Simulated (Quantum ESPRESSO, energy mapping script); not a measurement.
# MnPt: energy mapping under PBE, QE, GBRV, part 2 of 2

How strongly do the moments of MnPt couple under PBE, QE, GBRV? The plan is to run several orders and fit a Heisenberg model.

PBE; plane waves, collinear spin, no spin–orbit coupling.

So far. Step 6 (Order 5: parallel, cell C of 4 atoms): The run ends ferromagnetic. For each magnetic atom its energy differs from the parallel run of the first cell by 4.57 meV, an error that one common reference would have brought in. Step 7 (Order 6: compensated +−, cell C of 4 atoms): The run ends antiferromagnetic, 347.93 meV a magnetic atom below the parallel order of its cell (energies taken at zero occupation width, not the printed F).

## (8) Order 7: parallel, cell D of 4 atoms

Level of this step: PBE, GBRV potentials (Quantum ESPRESSO).

The parallel order again, as the reference for this cell.

This run holds the same structure in another cell (a 3.660 → 4.002 Å, c 4.002 → 4.626 Å, α 90.0 → 115.6°, β 90.0 → 115.6°).

Contents of pw.in:

```
&control
  calculation = 'scf'
  prefix = 'pw'
  outdir = './tmp/'
  pseudo_dir = './pseudo/'
  verbosity = 'low'
/
&system
  ibrav = 0
  nat = 4
  ntyp = 2
  ecutwfc = 45
  ecutrho = 360
  nbnd = 52
  occupations = 'smearing'
  smearing = 'fd'
  degauss = 0.00734986
  nspin = 2
  starting_magnetization(1) = 0.2333
/
&electrons
  conv_thr = 1.0e-08
  electron_maxstep = 120
  mixing_beta = 0.3
  mixing_mode = 'plain'
/
ATOMIC_SPECIES
  Mn 54.9380 Mn.upf
  Pt 195.0840 Pt.upf
CELL_PARAMETERS angstrom
  2.83000000 2.83000000 0.00000000
  2.83000000 -2.83000000 0.00000000
  -2.83000000 0.00000000 -3.66000000
ATOMIC_POSITIONS crystal
  Mn 0.00000000 0.00000000 0.00000000
  Mn 0.50000000 0.50000000 0.00000000
  Pt 0.25000000 0.75000000 0.50000000
  Pt 0.75000000 0.25000000 0.50000000
K_POINTS automatic
  9 9 9 0 0 0
```

The run is started by

```console
$ OMP_NUM_THREADS=1 mpirun -n 8 pw.x -nk 8 -in pw.in > pw.out
```

What it wrote:

```text
[banner, memory and clock lines left out]
Program PWSCF v.7.5 starts
[...]
unit-cell volume          =     395.6221 (a.u.)^3
     number of atoms/cell      =            4
[...]
number of electrons       =        62.00
     number of Kohn-Sham states=           52
     kinetic-energy cutoff     =      45.0000  Ry
     charge density cutoff     =     360.0000  Ry
[...]
internal energy E=F+TS    =    -843.90127034 Ry
     The total energy is F=E-TS. E is the sum of the following terms:
     one-electron contribution =    -238.14749165 Ry
     hartree contribution      =     161.99316634 Ry
     xc contribution           =    -167.26800638 Ry
     ewald contribution        =    -600.47893865 Ry
     total magnetization       =     8.33 Bohr mag/cell
     absolute magnetization    =     8.54 Bohr mag/cell
     convergence has been achieved in  14 iterations
[key lines of the parts left out:]
!    total energy              =    -843.90763035 Ry
the Fermi energy is    18.9670 ev
```

Run time: 46 s. Hardware: 8 MPI ranks of Arm Neoverse V2, shared host; peak memory 0.99 GiB; 6.1 min of CPU time.

The run ends ferromagnetic. For each magnetic atom its energy differs from the parallel run of the first cell by 0.88 meV, an error that one common reference would have brought in.

## (9) Run 8 (compensated +−; cell D, 4 atoms)

This order reverses 4 of the 4 neighbours at 2.83 Å, 2 of the 2 neighbours at 3.66 Å and 0 of the 4 neighbours at 4.00 Å, counted for an average magnetic atom.

pw.in, as its differences from that of step 8:

```diff
@@ -10,6 +10,6 @@
   nat = 4
-  ntyp = 2
+  ntyp = 3
   ecutwfc = 45
   ecutrho = 360
-  nbnd = 52
+  nbnd = 49
   occupations = 'smearing'
@@ -19,2 +19,3 @@
   starting_magnetization(1) = 0.2333
+  starting_magnetization(2) = -0.2333
 /
@@ -27,3 +28,4 @@
 ATOMIC_SPECIES
-  Mn 54.9380 Mn.upf
+  Mn1 54.9380 Mn.upf
+  Mn2 54.9380 Mn.upf
   Pt 195.0840 Pt.upf
@@ -34,4 +36,4 @@
 ATOMIC_POSITIONS crystal
-  Mn 0.00000000 0.00000000 0.00000000
-  Mn 0.50000000 0.50000000 0.00000000
+  Mn1 0.00000000 0.00000000 0.00000000
+  Mn2 0.50000000 0.50000000 0.00000000
   Pt 0.25000000 0.75000000 0.50000000
```

What it wrote:

```text
[banner, memory and clock lines left out]
Program PWSCF v.7.5 starts
[...]
unit-cell volume          =     395.6221 (a.u.)^3
     number of atoms/cell      =            4
[...]
number of electrons       =        62.00
     number of Kohn-Sham states=           49
     kinetic-energy cutoff     =      45.0000  Ry
     charge density cutoff     =     360.0000  Ry
[...]
internal energy E=F+TS    =    -843.94102594 Ry
     The total energy is F=E-TS. E is the sum of the following terms:
     one-electron contribution =    -238.01418634 Ry
     hartree contribution      =     161.74912355 Ry
     xc contribution           =    -167.19702451 Ry
     ewald contribution        =    -600.47893865 Ry
     total magnetization       =    -0.00 Bohr mag/cell
     absolute magnetization    =     7.78 Bohr mag/cell
     convergence has been achieved in  13 iterations
[key lines of the parts left out:]
!    total energy              =    -843.94530236 Ry
the Fermi energy is    18.8881 ev
```

It took 40 s on 8 MPI ranks; peak memory 1 GiB; 5.3 min of CPU time.

The run ends antiferromagnetic, 263.36 meV a magnetic atom below the parallel order of its cell (energies taken at zero occupation width, not the printed F).

## (10) Order 9: parallel, cell E of 4 atoms

A new cell needs its own zero of energy.

This run holds the same structure in another cell (a 4.002 → 2.830 Å, b 4.002 → 3.660 Å, c 4.626 → 5.660 Å, α 115.6 → 90.0°, β 115.6 → 90.0°).

Contents of pw.in:

```
&control
  calculation = 'scf'
  prefix = 'pw'
  outdir = './tmp/'
  pseudo_dir = './pseudo/'
  verbosity = 'low'
/
&system
  ibrav = 0
  nat = 4
  ntyp = 2
  ecutwfc = 45
  ecutrho = 360
  nbnd = 52
  occupations = 'smearing'
  smearing = 'fd'
  degauss = 0.00734986
  nspin = 2
  starting_magnetization(1) = 0.2333
/
&electrons
  conv_thr = 1.0e-08
  electron_maxstep = 120
  mixing_beta = 0.3
  mixing_mode = 'plain'
/
ATOMIC_SPECIES
  Mn 54.9380 Mn.upf
  Pt 195.0840 Pt.upf
CELL_PARAMETERS angstrom
  -2.83000000 0.00000000 0.00000000
  0.00000000 0.00000000 -3.66000000
  0.00000000 -5.66000000 0.00000000
ATOMIC_POSITIONS crystal
  Mn 0.00000000 0.00000000 0.50000000
  Mn 0.00000000 0.00000000 0.00000000
  Pt 0.50000000 0.50000000 0.25000000
  Pt 0.50000000 0.50000000 0.75000000
K_POINTS automatic
  12 9 6 0 0 0
```

What it wrote:

```text
[banner, memory and clock lines left out]
Program PWSCF v.7.5 starts
[...]
unit-cell volume          =     395.6221 (a.u.)^3
     number of atoms/cell      =            4
[...]
number of electrons       =        62.00
     number of Kohn-Sham states=           52
     kinetic-energy cutoff     =      45.0000  Ry
     charge density cutoff     =     360.0000  Ry
[...]
internal energy E=F+TS    =    -843.90121256 Ry
     The total energy is F=E-TS. E is the sum of the following terms:
     one-electron contribution =    -238.15094533 Ry
     hartree contribution      =     162.00337071 Ry
     xc contribution           =    -167.27469929 Ry
     ewald contribution        =    -600.47893865 Ry
     total magnetization       =     8.41 Bohr mag/cell
     absolute magnetization    =     8.60 Bohr mag/cell
     convergence has been achieved in  15 iterations
[key lines of the parts left out:]
!    total energy              =    -843.90768251 Ry
the Fermi energy is    18.9626 ev
```

Run time: 69 s. Hardware: 8 MPI ranks; peak memory 1.2 GiB; 9.2 min of CPU time.

The run ends ferromagnetic. For each magnetic atom its energy differs from the parallel run of the first cell by 0.90 meV, an error that one common reference would have brought in.

## (11) Order 10: compensated +−, cell E of 4 atoms

This order reverses 2 of the 4 neighbours at 2.83 Å, 0 of the 2 neighbours at 3.66 Å and 4 of the 4 neighbours at 4.00 Å, counted for an average magnetic atom.

pw.in, as its differences from that of step 10:

```diff
@@ -10,6 +10,6 @@
   nat = 4
-  ntyp = 2
+  ntyp = 3
   ecutwfc = 45
   ecutrho = 360
-  nbnd = 52
+  nbnd = 49
   occupations = 'smearing'
@@ -19,2 +19,3 @@
   starting_magnetization(1) = 0.2333
+  starting_magnetization(2) = -0.2333
 /
@@ -27,3 +28,4 @@
 ATOMIC_SPECIES
-  Mn 54.9380 Mn.upf
+  Mn1 54.9380 Mn.upf
+  Mn2 54.9380 Mn.upf
   Pt 195.0840 Pt.upf
@@ -34,4 +36,4 @@
 ATOMIC_POSITIONS crystal
-  Mn 0.00000000 0.00000000 0.50000000
-  Mn 0.00000000 0.00000000 0.00000000
+  Mn1 0.00000000 0.00000000 0.50000000
+  Mn2 0.00000000 0.00000000 0.00000000
   Pt 0.50000000 0.50000000 0.25000000
```

What it wrote:

```text
[banner, memory and clock lines left out]
Program PWSCF v.7.5 starts
[...]
unit-cell volume          =     395.6221 (a.u.)^3
     number of atoms/cell      =            4
[...]
number of electrons       =        62.00
     number of Kohn-Sham states=           49
     kinetic-energy cutoff     =      45.0000  Ry
     charge density cutoff     =     360.0000  Ry
[...]
internal energy E=F+TS    =    -843.93564899 Ry
     The total energy is F=E-TS. E is the sum of the following terms:
     one-electron contribution =    -238.05120297 Ry
     hartree contribution      =     161.81676333 Ry
     xc contribution           =    -167.22227070 Ry
     ewald contribution        =    -600.47893865 Ry
     total magnetization       =     0.00 Bohr mag/cell
     absolute magnetization    =     7.97 Bohr mag/cell
     convergence has been achieved in  13 iterations
[key lines of the parts left out:]
!    total energy              =    -843.93955323 Ry
the Fermi energy is    18.9460 ev
```

Elapsed: 58 s, on 8 MPI ranks; peak memory 1.2 GiB; 7.7 min of CPU time.

The run ends antiferromagnetic, 225.54 meV a magnetic atom below the parallel order of its cell (energies taken at zero occupation width, not the printed F).

## (12) The fit

Each energy difference is a sum of couplings weighted by the pairs that the order reverses. A few near shells are fitted to the differences by least squares. Energies are those extrapolated to zero occupation width, not the free energies F.

Energies from the parallel order of the same cell:

| order | atoms | energy (meV a magnetic atom) | moments (μB) | moments kept as typed | opposed neighbours at 2.83, 3.66, 4.00 Å |
| --- | --- | --- | --- | --- | --- |
| parallel in cell A | 4 | 0.00 | 3.74 | yes | 0, 0, 0 |
| compensated +− in cell A | 4 | -44.90 | 3.70 | yes | 2, 2, 4 |
| parallel in cell B | 4 | 0.00 | 3.74 | yes | 0, 0, 0 |
| compensated +− in cell B | 4 | -61.20 | 3.74 | yes | 0, 2, 0 |
| parallel in cell C | 4 | 0.00 | 3.74 | yes | 0, 0, 0 |
| compensated +− in cell C | 4 | -347.93 | 3.71 | yes | 4, 0, 0 |
| parallel in cell D | 4 | 0.00 | 3.73 | yes | 0, 0, 0 |
| compensated +− in cell D | 4 | -263.36 | 3.66 | yes | 4, 2, 0 |
| parallel in cell E | 4 | 0.00 | 3.75 | yes | 0, 0, 0 |
| compensated +− in cell E | 4 | -225.54 | 3.70 | yes | 2, 0, 4 |

Couplings from the energies, with E = −Σ J e·e over ordered pairs:

| pair | distance (Å) | neighbours | J (meV) |
| --- | --- | --- | --- |
| Mn–Mn | 2.83 | 4 | -36.3 |
| Mn–Mn | 3.66 | 2 | 14.4 |
| Mn–Mn | 4.00 | 4 | 3.15 |
| Mn–Mn | 4.63 | 8 | -5.52 |

These orders cannot tell some unfitted shells from fitted ones: the value at 2.83 Å holds J(2.83) + 2 J(6.33), the value at 3.66 Å holds J(3.66) + 4 J(6.74) and the value at 4.63 Å holds J(4.63) + 2 J(7.31); other unfitted shells add to the values wholly or in part.

Adding the shell at 5.42 Å gives -34, 24, 4.1, -4.6 and -5.3 meV, an exact solve that tests nothing.

Limits of this fit: it misses the energies by up to 61 meV, so no temperature is drawn.

## (13) Summary of results

```
lowest order tried                                              : compensated +− in cell C
largest fitted value (a combination of shells), Mn–Mn at 2.83 Å : -36.3 meV
```

**Reading.** Of the orders tried, MnPt prefers the order “compensated +− in cell C” under PBE, QE, GBRV, with 4 of 4 neighbours at 2.83 Å, 0 of 2 neighbours at 3.66 Å and 0 of 4 neighbours at 4.00 Å opposed. The largest fitted value is -36 meV, at 2.83 Å. It is a combination of shells that these orders cannot split, so neither its size nor its sign can be laid on that pair alone. The orders also reverse pairs at 5.42 Å, which are not fitted, so the fitted values hold their part too. No fitted order reverses the pairs at 5.66 Å, so their coupling is unknown and is set to zero in the model. With 5 differences for 4 couplings the fit misses by 61 meV at most, which is not small: farther shells, terms beyond the Heisenberg form or the mesh can cause that. In the fitted orders moments change by up to 1.8 % against the parallel run of the same cell, so their size stays put. Every order is gapless on its mesh at this level. In a metal exchange reaches farther, and a short model of fixed moments is less apt.

[Logs and program files are shortened in this print: banners, set-up blocks, solver, clock and traceback lines can be left out without a mark of their own.]

[Logs are printed without paths, hosts, clocks, repeated set-up lines and the standing remarks that a program may print on its own settings, such as how far it seeks lower states.]

[Hosts, paths, dates, database ids (printed as entryN), source tags and the programs' standing remarks are cut or masked in the printed files.]

[Where a cell is said to come from a database of computed structures, the database is the Materials Project.]
